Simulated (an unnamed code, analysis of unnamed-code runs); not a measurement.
# Si (Fd-3m): V_i (tetrahedral), q = 0, part 2 of 2

How does the lattice of Si (Fd-3m) respond to V_i (tetrahedral) at charge 0, and which states lie at the filling edge? The model is a cell of 64 host atoms with 1 V put in.

unnamed code; plane-wave PAW DFT, PBE; relaxation and single points of a defect supercell.

So far: Starting point; Geometry, PBE.

## Step 3: Single point

Level of this step: plane-wave PAW DFT, PBE; single point of a neutral defect supercell on the structure relaxed with PBE (unnamed code).

Defect states can disperse in a cell of this size, so the energy is taken again at a 2×2×2 shifted mesh, on the relaxed structure. This run also reports how far each state near the gap is spread, and the spin density at the nuclei.

The sampling is now a 2×2×2 shifted mesh.

Contents of q0_M1.point/input.yaml:

```yaml
crystal:
  checkpoint: "../q0_M1.relax_smeared.run"
  host: checkpoint
basis:
  ecutwfc: 420
  xc_grid: 2
hamiltonian:
  xc: pbe
kpoints:
  mp_grid: { grid: [2, 2, 2], shift: [0.5, 0.5, 0.5] }
magnetization:
  spin_polarized: true
  initial_magnetization: 1
  spin_locking: { lock_magnetization: hard }
scf:
  occupations: { method: fermi_dirac, width: 0.01 }
  max_iter: 100
output:
  forces: true
  eigenvalues: true
  charged_corrections:
    epsilon: 12.98
    static_epsilon: 12.98
    defect_position: [0.5, 0.5, 0.750332]
  eigenstates: { localisation: true }
  populations: true
  efg: {}
  band_densities: [{ bands: [v1, v1] }, { bands: [c1, c1] }]
  write_density: true
  write_potential: true
  volumetric_format: npy
checkpoint:
  read: "../q0_M1.relax_smeared.run"
  write: "../q0_M1.point.run"
  compress: false
  write_wavefunctions: false
  write_every: 100000
```

The run is started by

```bash
dft run input.yaml --threads 4 --pin off --max-ram 8478MiB --backend cpu --events-out ev --progress --plain --runs-dir out
```

Numbers of over 12 decimals in the logs are rounded to 6 here.

Log:

```text
[...]
crystal.checkpoint: the structure is that of <dir>, a `relax` run, at its step 11: its result, under pbe at a charge of 0 e; 65 atoms read, 1 with a starting moment; crystal.structure_sha256 for this input is
[...]
Crystal: 65 atoms, lattice volume = 1309.210 Å³
Basis set: ecut = 420 eV, 25677 PW (Γ), exchange–correlation on 150×150×150 points (8 copies of the dense FFT grid, shifted against one another)
Bands: 200, of which v1, the nominal top of the filled ones, is band 135 counted from 1 (134 counted from 0)
Symmetry: 1 space group operations
[...]
k-points: 4 of 8 (time reversal used)
[...]
Stability of the state it starts from, as read at its close in the collinear treatment: not read negative (Ritz values of 1 − χ₀K, real part plus size of imaginary part, from 0.63 to 0.97, by its mixing steps under no symmetry); [...]
Starting moments: Σ|m| = 1 μB on 1 of 65 sites; this step starts from the density that it was given
[...]
iter 1 solved again at ethr=2.72e-4 eV; its pass at ethr=3.10e-3 eV (dr2=7.31e-1 eV) is discarded
SCF iter   1: F=—  HF=-43602.383888 eV  |F-HF|=—  |Δ(HF+E_count)|=         —  Δρ=3.74e-3 (↑3.74e-3 ↓1.74e-3)  dr2=7.31e-1  dr2_m=2.00e-2  M=1.000 μB ∫|m|=1.173 μB  β_m=0.30  ethr=2.72e-4  ⟨swp⟩=5.0  Hψ=9857  notcnv=0
[...]
spin=Collinear: Resta preconditioning applied to the charge; magnetization (m = ρ↑ − ρ↓) channel mixes plain (no charge-response kernel on spin).
SCF iter   2: F=—  HF=-43602.426879 eV  |F-HF|=—  |Δ(HF+E_count)|=   4.30e-2  Δρ=4.58e-3 (↑3.36e-3 ↓4.58e-3)  dr2=1.67e0  dr2_m=7.01e-3  M=1.000 μB ∫|m|=1.184 μB  β_m=0.18  ethr=2.72e-4  ⟨swp⟩=4.0  Hψ=3788  notcnv=0
[...]
SCF iter  13: F=-43602.351085 eV  HF=-43602.351085 eV  |F-HF|=1.98e-9  |Δ(HF+E_count)|=   1.51e-9  Δρ=2.29e-7 (↑2.29e-7 ↓2.07e-7)  dr2=2.79e-9  dr2_m=3.94e-10  M=1.000 μB ∫|m|=1.326 μB  ethr=1.09e-11  ⟨swp⟩=7.0  Hψ=6814  notcnv=0
SCF 1 converged in 13 iterations: F = -43602.351085 eV  dr2 = 2.79e-9
[...]
SCF converged after 13 iterations
[...]
Magnetization: 1.0000 μB (135.0000 up, 134.0000 down)
Absolute magnetization: 1.3294 μB (∫|ρ↑−ρ↓|, with the PAW one-centre terms)
[...]
Per-site moments (μB) at R_I (Å): [(0.00020514, 0.976938), (0.00213567, 0.976940), (0.00213854, 0.976966), [... 62 left out ...]
Free energy (F): -43602.351085 eV
[...]
Internal energy: -43602.350157 eV  (E = F + TS)
E sigma→0 (E₀):  -43602.350621 eV
Entropy (-TS):   -0.000928 eV (-0.014 meV/atom)
Fermi energy:    6.656211 (↑ 6.741805, ↓ 6.656211) eV
[...]
--- Forces (eV/Å), atoms counted from 1 ---
  atom   1  Si     0.03363061     0.03125715    -0.04709776
  atom   2  Si     0.04522119     0.07618644     0.04273710
  [... 13 atoms left out ...]
  atom  16  Si    -0.22112765    -0.22038828    -0.22318316
  [... 10 atoms left out ...]
  atom  27  Si     0.11472784     0.01340809     0.01423363
  [... 3 atoms left out ...]
  atom  31  Si    -0.08691905     0.02451925     0.02858705
  [... 10 atoms left out ...]
  atom  42  Si     0.01300240     0.11464531     0.01351842
  [... 3 atoms left out ...]
  atom  46  Si     0.02449451    -0.08607094     0.02864898
  [... 2 atoms left out ...]
  atom  49  Si     0.00147519     0.00183170    -0.06462157
  [... 7 atoms left out ...]
  atom  57  Si     0.01274196     0.01277601     0.11531796
  atom  58  Si     0.00225578    -0.06451245     0.00142051
  [... 2 atoms left out ...]
  atom  61  Si     0.02437925     0.02564639    -0.08581167
  [... 3 atoms left out ...]
  atom  65  V      0.12166253     0.12244680     0.11625262
  max |Σ_I F_I| component: 3.27e-6 eV/Å
--- PAW observables at the nuclei: V_zz in 10²¹ V/m², potentials from the cell's mean, atoms counted from 1 ---
  [... 30 lines on atoms farther from the defect left out ...]
  atom  16  Si V_zz =    -3.481381   η = 0.0056   by run symmetry: allowed
            electrostatic potential = -1358.129841 V   contact ρ = 12810.745059 e/Å³   contact ρ_s (e/Å³): all electrons -0.133510, valence -0.131168
  [... 20 lines on atoms farther from the defect left out ...]
  atom  27  Si V_zz =    -0.457428   η = 0.7268   by run symmetry: allowed
[...]
atom  31  Si V_zz =    -4.165986   η = 0.2258   by run symmetry: allowed
[...]
atom  42  Si V_zz =    -0.458218   η = 0.7317   by run symmetry: allowed
[...]
atom  46  Si V_zz =    -4.168004   η = 0.2247   by run symmetry: allowed
[...]
atom  49  Si V_zz =    +1.296753   η = 0.4325   by run symmetry: allowed
[...]
atom  57  Si V_zz =    -0.449553   η = 0.9141   by run symmetry: allowed
[...]
atom  58  Si V_zz =    +1.304455   η = 0.4326   by run symmetry: allowed
[...]
atom  61  Si V_zz =    -4.174496   η = 0.2184   by run symmetry: allowed
[...]
atom  65  V  V_zz =    +1.505555   η = 0.0530   by run symmetry: allowed
[...]
--- Band table (eV; the first three rows and the last of 8) ---
[...]
[... further k-points left out ...]
--- Löwdin populations: 65 sites ---
  site symbol       q [e]    m [muB]
     0     Si      3.9635    -0.0001
     1     Si      3.9625     0.0041
  [... 13 atoms left out ...]
    15     Si      3.9137    -0.0232
  [... 10 atoms left out ...]
    26     Si      4.0179     0.0653
  [... 3 atoms left out ...]
    30     Si      3.9210    -0.0070
  [... 10 atoms left out ...]
    41     Si      4.0179     0.0652
  [... 3 atoms left out ...]
    45     Si      3.9210    -0.0070
  [... 2 atoms left out ...]
    48     Si      4.0422    -0.0000
  [... 7 atoms left out ...]
    56     Si      4.0187     0.0626
    57     Si      4.0422    -0.0001
  [... 2 atoms left out ...]
    60     Si      3.9215    -0.0068
  [... 3 atoms left out ...]
    64      V     12.5614     0.7602
  spilling = 0.010022 (of n_electrons = 269.000000)
--- Band densities, each state counted as filled ---
  window                                       electrons  max residual (eV)  cut levels
  bands: [v1, v1]                    1.000000 + 1.000000             3.4e-4           0
  bands: [c1, c1]                    1.000000 + 1.000000             4.5e-4           1
```

Wall time 4.5 min (4 threads of Arm Neoverse V2, shared host); peak memory 5.2 GiB; 16 min of CPU time.

Reading the cycles: dr2 is the Hartree energy of the density residual (eV), the measure of convergence; HF is the Harris–Foulkes estimate of the energy, which meets the free energy F at convergence.

Under PBE at a 2×2×2 shifted mesh the largest force component on this structure is 0.22 eV/Å, so it isn't at rest in these settings.

States next to the filling edge at the first k-point, on the run's own zero (eigenstates.tsv). The participation number counts the atoms that a state is spread over, of 65; bands count from 0.

```tsv
spin	band	energy (eV)	occupation	participation	largest share on	share
down	128	5.308	1.00	49.8	Si56	0.04
down	129	5.424	1.00	55.0	Si32	0.02
down	130	5.799	1.00	59.0	V65	0.04
down	131	5.799	1.00	59.0	V65	0.04
down	132	6.612	0.99	9.7	V65	0.30
down	133	6.614	0.98	9.7	V65	0.30
down	134	6.689	0.04	9.3	V65	0.30
down	135	7.090	0.00	24.8	V65	0.16
down	136	7.092	0.00	24.9	V65	0.16
down	137	7.260	0.00	43.9	V65	0.10
down	138	7.518	0.00	19.6	V65	0.20
up	129	5.422	1.00	55.0	Si8	0.02
up	130	5.773	1.00	53.4	V65	0.06
up	131	5.773	1.00	53.4	V65	0.06
up	132	6.151	1.00	5.0	V65	0.43
up	133	6.462	1.00	8.5	V65	0.32
up	134	6.463	1.00	8.5	V65	0.32
up	135	7.026	0.00	17.7	V65	0.20
up	136	7.027	0.00	17.7	V65	0.20
up	137	7.176	0.00	55.2	V65	0.06
up	138	7.421	0.00	18.3	V65	0.21
up	139	7.422	0.00	18.2	V65	0.21
```

Under PBE at the first k-point of a 2×2×2 shifted mesh, the highest filled state is spin down, spread over 10 of 65 atoms, and the lowest empty one, 0.07 eV above it, is spin down, spread over 9 of 65 atoms.

Löwdin populations of the atoms near the centre, and their excess over far atoms of the same element, which can also hold differences between inequivalent host sites (the log counts sites from 0):

```tsv
atom	distance from the centre (Å)	electrons	excess
V65	0.02	12.561	-
Si31	2.40	3.921	-0.043
Si46	2.40	3.921	-0.043
Si61	2.42	3.922	-0.042
Si16	2.46	3.914	-0.050
Si27	2.72	4.018	0.054
Si42	2.72	4.018	0.054
Si57	2.74	4.019	0.055
```

The largest moments in the atoms' spheres: V65 0.59, Si27 0.02, Si42 0.02, Si57 0.02, Si12 0.02, Si64 0.00 μB.

Isotropic hyperfine couplings from the contact spin densities (Fermi contact term with core polarisation, no dipolar part), the largest:

```tsv
atom	isotope	distance from the centre (Å)	contact spin density (e/Å³)	A (MHz)
V65	51V	0.02	-0.379	-66.1
Si12	29Si	4.82	0.313	-41.2
Si61	29Si	2.42	-0.163	21.5
Si46	29Si	2.40	-0.161	21.2
Si31	29Si	2.40	-0.161	21.2
Si16	29Si	2.46	-0.134	17.6
Si40	29Si	5.93	0.0904	-11.9
Si24	29Si	5.93	0.0904	-11.9
Si64	29Si	5.95	0.0904	-11.9
Si48	29Si	4.55	0.0669	-8.8
```

Spin density in the ac plane at fractional y = 0.500, through the centre, with atoms of Si and V within 0.45 Å of it.

Ten even steps from '_' (0.00 e/Å³) to '@' (0.57 e/Å³), each cell a mean:
```
______________________________________________________________
______________________________________________________________
______________________________________________________________
______________________________________________________________
____________________________..::::..__________________________
____________________________==@@%%..__________________________
____________________________==##++..__________________________
______________________________________________________________
______________________________________________________________
______________________________________________________________
______________________________________________________________
______________________________________________________________
______________________________________________________________
______________________________________________________________
______________________________________________________________
______________________________________________________________
______________________________________________________________
______________________________________________________________
______________________________________________________________
______________________________________________________________
______________________________________________________________
______________________________________________________________
______________________________________________________________
______________________________________________________________
```
Columns run along a (10.9 Å), rows up along c (10.9 Å). Atoms in or near the plane, at fractional coordinates: Si at (0.00, 0.00), Si at (0.25, 0.25), Si at (0.00, 0.50), Si at (0.25, 0.75), Si at (0.50, 0.00), Si at (0.75, 0.25), Si at (0.50, 0.50), Si at (0.76, 0.75), V at (0.50, 0.75).

Valence density in the ac plane at fractional y = 0.500, through the centre, with atoms of Si and V within 0.45 Å of it. It is the smooth field of the valence electrons, not physical close to the nuclei.

Ten steps, logarithmic in the rise over the least value, from '0' (0 e/Å³) to '9' (13 e/Å³), each cell a mean:
```
1222100000012222222110000001222
2222110000011222222110000011222
2211111111111222222111111111112
0011122222211222222122222221110
0001122222222357742222222221000
0000122112222489963222211221000
0001122112222479962222212221000
0001122222222245432222222221100
1111112221111222221111122211111
2221111001111222222111001111222
2222100000012222222110000011222
1222100000012221122100000001221
1222100000012221222110000001222
2222100000012222222110000011222
1111111111111111111111111111111
0111122222211100011112222221110
0001122222221000000122222221000
0001122112221000000122211221000
0001122212221000000122212221000
0001122222211000001122222221100
1111111221111111111111222111111
2221111001111222222111000111222
2222100000012222222110000011222
1222100000012221122110000001221
```
Columns run along a (10.9 Å), rows up along c (10.9 Å). Atoms in or near the plane, at fractional coordinates: Si at (0.00, 0.00), Si at (0.25, 0.25), Si at (0.00, 0.50), Si at (0.25, 0.75), Si at (0.50, 0.00), Si at (0.75, 0.25), Si at (0.50, 0.50), Si at (0.76, 0.75), V at (0.50, 0.75).

Electrostatic potential energy in the ac plane at fractional y = 0.500, through the centre, with atoms of Si and V within 0.45 Å of it. With pseudopotentials it is smooth inside the atoms' cores, unlike the true potential.

Ten even steps from '_' (-51 eV) to '@' (10 eV), each cell a mean:
```
__::**@@@@@@@@@@@@@@@@@@@@##--__..==%%@@@@@@@@@@@@@@@@@@%%++..
++##%%@@@@@@@@@@@@@@@@@@@@%%##****%%@@@@@@@@@@@@@@@@@@@@@@%%**
@@@@@@@@@@@@@@@@@@@@@@@@@@@@@@@@@@@@@@@@@@@@@@@@@@@@@@@@@@@@@@
@@@@@@@@@@@@@@%%%%%%@@@@@@@@%%%%%%%%@@@@@@@@%%%%%%@@@@@@@@@@@@
@@@@@@@@@@%%**----**%%@@@@##++====**%%@@@@%%++--==**%%@@@@@@@@
@@@@@@@@@@##::____::##%%%%++==++++==##@@%%**..____==%%@@@@@@@@
@@@@@@@@@@##--____--##@@%%**========##@@%%**::__..==%%@@@@@@@@
@@@@@@@@@@%%##**++##%%@@@@%%**++++##@@@@@@%%##++**%%@@@@@@@@@@
@@@@@@@@@@@@@@@@@@@@@@@@@@@@@@%%%%@@@@@@@@@@@@@@@@@@@@@@@@@@@@
%%%%@@@@@@@@@@@@@@@@@@@@@@@@%%%%%%@@@@@@@@@@@@@@@@@@@@@@@@@@%%
::==##@@@@@@@@@@@@@@@@@@@@%%++----**%%@@@@@@@@@@@@@@@@@@%%**--
__..++%%@@@@@@@@@@@@@@@@@@**..____--%%@@@@@@@@@@@@@@@@@@%%==__
__::**@@@@@@@@@@@@@@@@@@@@**::__..==%%@@@@@@@@@@@@@@@@@@%%++..
**##%%@@@@@@@@@@@@@@@@@@@@%%##++**%%@@@@@@@@@@@@@@@@@@@@@@%%**
@@@@@@@@@@@@@@@@@@@@@@@@@@@@@@@@@@@@@@@@@@@@@@@@@@@@@@@@@@@@@@
@@@@@@@@@@@@@@%%%%%%@@@@@@@@@@@@@@@@@@@@@@@@%%%%%%@@@@@@@@@@@@
@@@@@@@@@@%%**----++%%@@@@@@@@@@@@@@@@@@@@##==--==##@@@@@@@@@@
@@@@@@@@@@##--____::**@@@@@@@@@@@@@@@@@@%%++______==%%@@@@@@@@
@@@@@@@@@@##==____--##@@@@@@@@@@@@@@@@@@%%**..__..++%%@@@@@@@@
@@@@@@@@@@@@##**++##%%@@@@@@@@@@@@@@@@@@@@%%**++**%%@@@@@@@@@@
@@@@@@@@@@@@@@@@@@@@@@@@@@@@@@@@@@@@@@@@@@@@@@@@@@@@@@@@@@@@@@
%%%%@@@@@@@@@@@@@@@@@@@@@@@@%%%%%%%%@@@@@@@@@@@@@@@@@@@@@@@@%%
--++##@@@@@@@@@@@@@@@@@@@@%%==::--**%%@@@@@@@@@@@@@@@@@@%%##==
__..**%%@@@@@@@@@@@@@@@@@@**..____--%%@@@@@@@@@@@@@@@@@@%%==__
```
Columns run along a (10.9 Å; values clipped at the 3rd and 97th percentile), rows up along c (10.9 Å). Atoms in or near the plane, at fractional coordinates: Si at (0.00, 0.00), Si at (0.25, 0.25), Si at (0.00, 0.50), Si at (0.25, 0.75), Si at (0.50, 0.00), Si at (0.75, 0.25), Si at (0.50, 0.50), Si at (0.76, 0.75), V at (0.50, 0.75).

## Step 4: Outcome

```
charge                                                                 : 0
total moment                                                           : 1.00 μB, locked in the input
energy gained in the first finished relaxation of this state as set up : 1.02 eV, from the start as set up
largest displacement from the places given at the start                : 0.09 Å
neighbours of V65                                                      : Si 2.41, Si 2.41, Si 2.41, Si 2.45, Si 2.72, Si 2.72, Si 2.72 Å
highest filled state at the first k-point                              : spin down, spread over 10 of 65 atoms
lowest empty state at the first k-point                                : 0.07 eV above it, spin down, spread over 9 of 65 atoms
largest moment in an atom's sphere                                     : 0.59 μB on V65
```

At charge 0 the cell relaxes by 1.02 eV from its start (a figure that depends in part on that start) in its first finished relaxation; after the last one (PBE) atoms stand up to 0.09 Å from the places given at the start; at the first k-point the highest filled state is spread over 10 of 65 atoms and the lowest empty one lies 0.07 eV above it. place-levels (PBE) holds charge 0 at 1 μB, and puts (+1/0) at 0.12 eV above the valence top, with a gap of 0.61 eV. The energy fell by 1.020 eV from the randomly displaced start; against the sites as typed, Si16 ends farthest off, by 0.09 Å, once the mean shift is taken out. Limits: PBE makes the gap too small and tends to spread out bound carriers; force components of up to 0.22 eV/Å remain in a run at the final settings.

[Logs are printed without paths, hosts, clocks, repeated set-up lines and the standing remarks that a program may print on its own settings, such as how far it seeks lower states.]

[Hosts, paths, dates, database ids (printed as entryN), source tags and the programs' standing remarks are cut or masked in the printed files.]

[A defect's name tells the site on which it was built; relaxed atoms can leave that site.]

[For some hosts the program warned that the k-mesh of the response run may be too coarse for force constants and the static dielectric constant; such warnings are not shown here.]
